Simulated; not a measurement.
# EuGa2Sb2: parallel and opposed starts, part 2 of 2

Does EuGa2Sb2 prefer parallel or opposed moments?

Plane-wave spin-polarised DFT; first run at PBEsol with U = 6 eV on Eu f; each input names its own settings.

So far, largest site moment (μB): step 2 (order 1, typed as ferro ++++) 6.93; step 3 (start 2: antiferro q=(0,1/2,0) +−+−+−+−) 6.93.

## (4) Order 3, typed as antiferro ++−−

Level of this step: PBEsol with U = 6 eV on Eu f; plane-wave spin-polarised DFT, collinear, default PAW files, self-consistent single point.

A self-consistent run from these starting moments shows which magnetic state they lead to.

Contents of input.yaml:

```yaml
crystal:
  lattice:
    - [18.25863421, 0.0, 0.0]
    - [0.0, 4.34833245, 0.0]
    - [0.0, 0.0, 6.71559364]
  atoms:
    - { symbol: Eu, position: [0.384213, 0.75, 0.73182108], spin: 7.0 }
    - { symbol: Eu, position: [0.884213, 0.75, 0.76817892], spin: 7.0 }
    - { symbol: Eu, position: [0.615787, 0.25, 0.26817892], spin: -7.0 }
    - { symbol: Eu, position: [0.115787, 0.25, 0.23182108], spin: -7.0 }
    - { symbol: Ga, position: [0.2079611, 0.75, 0.54840402] }
    - { symbol: Ga, position: [0.7079611, 0.75, 0.95159598] }
    - { symbol: Ga, position: [0.7920389, 0.25, 0.45159598] }
    - { symbol: Ga, position: [0.2920389, 0.25, 0.04840402] }
    - { symbol: Ga, position: [0.5707278, 0.75, 0.9390565] }
    - { symbol: Ga, position: [0.0707278, 0.75, 0.5609435] }
    - { symbol: Ga, position: [0.4292722, 0.25, 0.0609435] }
    - { symbol: Ga, position: [0.9292722, 0.25, 0.4390565] }
    - { symbol: Sb, position: [0.21277926, 0.75, 0.94813033] }
    - { symbol: Sb, position: [0.71277926, 0.75, 0.55186967] }
    - { symbol: Sb, position: [0.78722074, 0.25, 0.05186967] }
    - { symbol: Sb, position: [0.28722074, 0.25, 0.44813033] }
    - { symbol: Sb, position: [0.4698511, 0.75, 0.26854314] }
    - { symbol: Sb, position: [0.9698511, 0.75, 0.23145686] }
    - { symbol: Sb, position: [0.5301489, 0.25, 0.73145686] }
    - { symbol: Sb, position: [0.0301489, 0.25, 0.76854314] }
magnetization:
  spin_polarized: true
kpoints:
  mp_grid: { grid: [2, 8, 6] }
hamiltonian:
  xc: pbesol
  hubbard:
    sites: [{ species: Eu, l: f, u_eff: 6.0 }]
    projectors: ortho-atomic
scf:
  occupations: { method: fermi_dirac, width: 0.1 }
  lower_state_search: "off"
checkpoint:
  write: ground.run
  compress: false
  write_wavefunctions: false
  write_every: 100000
```

Command:

```console
dft run input.yaml --threads 32 --pin off --max-ram 143360MiB --backend cuda --events-out ev --progress --plain --runs-dir out
```

Numbers of over 12 decimals in the logs are rounded to 6 here.

What it wrote:

```text
[...]
GPU FFT provider: cuFFT
GPU libraries: cuBLAS 13.8.1, cuFFT 12.4.0, cuSOLVER 12.3.2
[...]
Crystal: 20 atoms, lattice volume = 533.182 Å³
Basis set: ecut = 420 eV, 10485 PW (Γ)
Bands: 192, of which v1, the nominal top of the filled ones, is band 146 counted from 1 (145 counted from 0)
Symmetry: 4 space group operations
[...]
k-points: 40 of 96
[...]
Free energy (F): -115877.123921 eV
[...]
Internal energy: -115877.062868 eV  (E = F + TS)
E sigma→0 (E₀):  -115877.093394 eV
Entropy (-TS):   -0.061053 eV (-3.053 meV/atom)
Fermi energy:    9.905155 eV
[...]
Occupation matrices written to <dir>
[key lines of the parts left out:]
SCF converged after 18 iterations
Magnetization: 0.0000 μB (146.0000 up, 146.0000 down)
```

Elapsed: 6.3 s, on 1 × NVIDIA GB200 with 32 threads of Arm Neoverse V2, shared host; peak memory 2.7 GiB; 77 s of CPU time.

Site moment by atom:

| atom | site moment (μB) |
| --- | --- |
| Eu1 | 6.93 |
| Eu2 | 6.93 |
| Eu3 | -6.93 |
| Eu4 | -6.93 |
| Ga5 | 0.00 |
| Ga6 | 0.00 |
| Ga7 | 0.00 |
| Ga8 | 0.00 |
| Ga9 | 0.00 |
| Ga10 | 0.00 |
| Ga11 | 0.00 |
| Ga12 | 0.00 |
| Sb13 | 0.01 |
| Sb14 | 0.01 |
| Sb15 | -0.01 |
| Sb16 | -0.01 |
| Sb17 | 0.00 |
| Sb18 | 0.00 |
| Sb19 | 0.00 |
| Sb20 | 0.00 |

The run ends antiferromagnetic, with moments up to 6.93 μB, 0.219 meV an atom below the first run in free energy.

## (5) Run 4 (antiferro +−−+)

Changes to input.yaml since step 4:

```diff
@@ -7,5 +7,5 @@
     - { symbol: Eu, position: [0.384213, 0.75, 0.73182108], spin: 7.0 }
-    - { symbol: Eu, position: [0.884213, 0.75, 0.76817892], spin: 7.0 }
+    - { symbol: Eu, position: [0.884213, 0.75, 0.76817892], spin: -7.0 }
     - { symbol: Eu, position: [0.615787, 0.25, 0.26817892], spin: -7.0 }
-    - { symbol: Eu, position: [0.115787, 0.25, 0.23182108], spin: -7.0 }
+    - { symbol: Eu, position: [0.115787, 0.25, 0.23182108], spin: 7.0 }
     - { symbol: Ga, position: [0.2079611, 0.75, 0.54840402] }
```

What it wrote:

```text
[...]
Crystal: 20 atoms, lattice volume = 533.182 Å³
Basis set: ecut = 420 eV, 10485 PW (Γ)
Bands: 192, of which v1, the nominal top of the filled ones, is band 146 counted from 1 (145 counted from 0)
Symmetry: 4 space group operations
[...]
k-points: 40 of 96 (time reversal used)
[...]
Starting moments: Σ|m| = 28 μB on 4 of 20 sites
[...]
SCF iter   6: F=—  HF=-115874.459948 eV  |F-HF|=—  |Δ(HF+E_count)|=    2.72e0  Δρ=3.03e-3 (↑3.03e-3 ↓3.03e-3)  dr2=3.77e-2  dr2_m=3.78e-2  M=0.000 μB ∫|m|=28.839 μB  β_m=0.59  ethr=2.56e-5  ⟨swp⟩=2.0  Hψ=29206  notcnv=0  defer=1934
[...]
SCF 1 converged in 16 iterations: F = -115877.122095 eV  dr2 = 1.25e-8
[...]
SCF converged after 16 iterations
[...]
Occupation matrices written to <dir>
```

Elapsed: 7.7 s, on 1 × NVIDIA GB200 with 32 threads; peak memory 3.8 GiB; 88 s of CPU time.

The run ends antiferromagnetic, with moments up to 6.93 μB, 0.128 meV an atom below the first run in free energy.

## (6) Order 5, typed as antiferro q=(1/2,0,0) +−+−−+−+

The cell is doubled to 40 atoms to hold this order.

Contents of input.yaml:

```yaml
crystal:
  lattice:
    - [36.51726842, 0.0, 0.0]
    - [0.0, 4.34833245, 0.0]
    - [0.0, 0.0, 6.71559364]
  atoms:
    - { symbol: Eu, position: [0.1921065, 0.75, 0.73182108], spin: 7.0 }
    - { symbol: Eu, position: [0.6921065, 0.75, 0.73182108], spin: -7.0 }
    - { symbol: Eu, position: [0.4421065, 0.75, 0.76817892], spin: 7.0 }
    - { symbol: Eu, position: [0.9421065, 0.75, 0.76817892], spin: -7.0 }
    - { symbol: Eu, position: [0.3078935, 0.25, 0.26817892], spin: -7.0 }
    - { symbol: Eu, position: [0.8078935, 0.25, 0.26817892], spin: 7.0 }
    - { symbol: Eu, position: [0.0578935, 0.25, 0.23182108], spin: -7.0 }
    - { symbol: Eu, position: [0.5578935, 0.25, 0.23182108], spin: 7.0 }
    - { symbol: Ga, position: [0.10398055, 0.75, 0.54840402] }
    - { symbol: Ga, position: [0.60398055, 0.75, 0.54840402] }
    - { symbol: Ga, position: [0.35398055, 0.75, 0.95159598] }
    - { symbol: Ga, position: [0.85398055, 0.75, 0.95159598] }
    - { symbol: Ga, position: [0.39601945, 0.25, 0.45159598] }
    - { symbol: Ga, position: [0.89601945, 0.25, 0.45159598] }
    - { symbol: Ga, position: [0.14601945, 0.25, 0.04840402] }
    - { symbol: Ga, position: [0.64601945, 0.25, 0.04840402] }
    - { symbol: Ga, position: [0.2853639, 0.75, 0.9390565] }
    - { symbol: Ga, position: [0.7853639, 0.75, 0.9390565] }
    - { symbol: Ga, position: [0.0353639, 0.75, 0.5609435] }
    - { symbol: Ga, position: [0.5353639, 0.75, 0.5609435] }
    - { symbol: Ga, position: [0.2146361, 0.25, 0.0609435] }
    - { symbol: Ga, position: [0.7146361, 0.25, 0.0609435] }
    - { symbol: Ga, position: [0.4646361, 0.25, 0.4390565] }
    - { symbol: Ga, position: [0.9646361, 0.25, 0.4390565] }
    - { symbol: Sb, position: [0.10638963, 0.75, 0.94813033] }
    - { symbol: Sb, position: [0.60638963, 0.75, 0.94813033] }
    - { symbol: Sb, position: [0.35638963, 0.75, 0.55186967] }
    - { symbol: Sb, position: [0.85638963, 0.75, 0.55186967] }
    - { symbol: Sb, position: [0.39361037, 0.25, 0.05186967] }
    - { symbol: Sb, position: [0.89361037, 0.25, 0.05186967] }
    - { symbol: Sb, position: [0.14361037, 0.25, 0.44813033] }
    - { symbol: Sb, position: [0.64361037, 0.25, 0.44813033] }
    - { symbol: Sb, position: [0.23492555, 0.75, 0.26854314] }
    - { symbol: Sb, position: [0.73492555, 0.75, 0.26854314] }
    - { symbol: Sb, position: [0.48492555, 0.75, 0.23145686] }
    - { symbol: Sb, position: [0.98492555, 0.75, 0.23145686] }
    - { symbol: Sb, position: [0.26507445, 0.25, 0.73145686] }
    - { symbol: Sb, position: [0.76507445, 0.25, 0.73145686] }
    - { symbol: Sb, position: [0.01507445, 0.25, 0.76854314] }
    - { symbol: Sb, position: [0.51507445, 0.25, 0.76854314] }
magnetization:
  spin_polarized: true
kpoints:
  mp_grid: { grid: [1, 8, 6] }
hamiltonian:
  xc: pbesol
  hubbard:
    sites: [{ species: Eu, l: f, u_eff: 6.0 }]
    projectors: ortho-atomic
scf:
  occupations: { method: fermi_dirac, width: 0.1 }
  lower_state_search: "off"
checkpoint:
  write: ground.run
  compress: false
  write_wavefunctions: false
  write_every: 100000
```

What it wrote:

```text
[...]
Crystal: 40 atoms, lattice volume = 1066.364 Å³
Basis set: ecut = 420 eV, 20903 PW (Γ)
Bands: 384, of which v1, the nominal top of the filled ones, is band 292 counted from 1 (291 counted from 0)
Symmetry: 4 space group operations
[...]
k-points: 20 of 48
[...]
Starting moments: Σ|m| = 56 μB on 8 of 40 sites
[...]
SCF iter   5: F=—  HF=-231743.531196 eV  |F-HF|=—  |Δ(HF+E_count)|=    1.26e1  Δρ=2.62e-3 (↑2.62e-3 ↓2.62e-3)  dr2=1.53e-1  dr2_m=3.50e-2  M=0.000 μB ∫|m|=57.751 μB  β_m=0.30  ethr=6.60e-5  ⟨swp⟩=3.0  Hψ=26620  notcnv=0  defer=2118
[...]
SCF 1 converged in 16 iterations: F = -231754.248684 eV  dr2 = 6.94e-8
[...]
SCF converged after 16 iterations
[...]
Occupation matrices written to <dir>
```

Elapsed: 8.5 s, on 1 × NVIDIA GB200 with 32 threads; peak memory 5.6 GiB; 1.7 min of CPU time.

The run ends antiferromagnetic, with moments up to 6.94 μB, 0.240 meV an atom below the first run in free energy.

## (7) The states side by side

Lowest of the starts tried; no proof of the ground state. Ranking, by row:

| typed order | final state | order kept | energy over the lowest (meV an atom) | energy (meV a magnetic atom) | largest moment (μB) | net moment (μB a cell) | atoms |
| --- | --- | --- | --- | --- | --- | --- | --- |
| antiferro q=(1/2,0,0) +-+--+-+ | antiferromagnetic | yes | 0 | 0 | 6.936 | 0 | 40 |
| antiferro ++-- | antiferromagnetic | yes | 0.021 | 0.105 | 6.935 | 0 | 20 |
| antiferro +--+ | antiferromagnetic | yes | 0.112 | 0.562 | 6.932 | 0 | 20 |
| ferro ++++ | ferromagnetic | yes | 0.24 | 1.199 | 6.927 | 28.01 | 20 |
| antiferro q=(0,1/2,0) +-+-+-+- | antiferromagnetic | yes | 0.411 | 2.056 | 6.931 | 0 | 40 |

## (8) Do the couplings give these energies?

Couplings from a run on the lowest state (constrained moments), the nearest shells, then any above a tenth of the largest J:

| pair | distance (Å) | mean J (meV) | range within the shell (meV) |
| --- | --- | --- | --- |
| Eu–Eu | 4.35 | 0.338 | 0 |
| Eu–Eu | 5.68 | 0.0990 | 0.044 |
| Eu–Eu | 5.96 | 0.0897 | 0.036 |
| Eu–Eu | 6.33 | -0.0576 | 0 |
| Eu–Eu | 6.72 | 0.0241 | 0 |
| Eu–Eu | 8.00 | 0.0672 | 0 |
| Eu–Eu | 8.37 | 0.00335 | 0 |
| Eu–Eu | 8.57 | -0.0840 | 0 |

With E = −Σ J e·e over ordered pairs, summed pair by pair out to 8.82 Å, the orders cost (meV a magnetic atom):

| typed order | self-consistent | from the couplings |
| --- | --- | --- |
| antiferro q=(1/2,0,0) +-+--+-+ | 0.0 | 0.0 |
| antiferro ++-- | 0.1 | 0.3 |
| antiferro +--+ | 0.6 | 1.1 |
| ferro ++++ | 1.2 | 0.6 |
| antiferro q=(0,1/2,0) +-+-+-+- | 2.1 | 2.4 |

## (9) Summary of results

| Property | Result |
| --- | --- |
| lowest state found | antiferromagnetic (typed antiferro q=(1/2,0,0) +−+−−+−+) |
| largest site moment in that state | 6.94 μB |
| net moment a cell in that state | 0 μB |
| next state | antiferromagnetic, 0.105 meV a magnetic atom higher |

What this shows: Of the runs that finished, the antiferromagnetic state from the start «antiferro q=(1/2,0,0) +−+−−+−+» lies lowest, with moments up to 6.94 μB, 0.11 meV a magnetic atom below the next, another antiferromagnetic state. The two lowest states lie so close that the mesh, the functional or spin–orbit coupling could swap them. The moments on Eu change by no more than 1 % between the orders, so they keep their size. A coupling run on the lowest state with moments reads a negative rotation (-0.75 meV a cell at q = (0.00, 0.00, 0.00) of its cell, a point of a coarse mesh), so another order, collinear or not, may lie lower; for orders in the ranking the self-consistent energies outweigh this reading. The couplings rank the orders otherwise than the self-consistent runs; why was not tested. These are free energies at a smearing of 0.1 eV; extrapolated to zero width the step to the next state is 0.136 meV a magnetic atom.

To bear in mind: Only free energies at a smearing of 0.1 eV are compared; with states at the Fermi level the differences shift at zero width. Only 5 distinct collinear end states were compared; further patterns, canted and longer-period orders are not in the ranking. The cell is a computed entry of a database, at its computed volume; whether it is the phase that this substance takes at low temperature was not checked, so the results belong to this structure alone. The program's own search for lower states was off in the run that this rests on. The 4f shell is half filled, so it carries no orbital moment to first order.

[Logs and program files are shortened in this print: banners, set-up blocks, solver, clock and traceback lines can be left out without a mark of their own.]

[Logs are printed without paths, hosts, clocks, repeated set-up lines and the standing remarks that a program may print on its own settings, such as how far it seeks lower states.]

[Hosts, paths, dates, database ids (printed as entryN), source tags and the programs' standing remarks are cut or masked in the printed files.]

[Where a cell is said to come from a database of computed structures, the database is the Materials Project.]
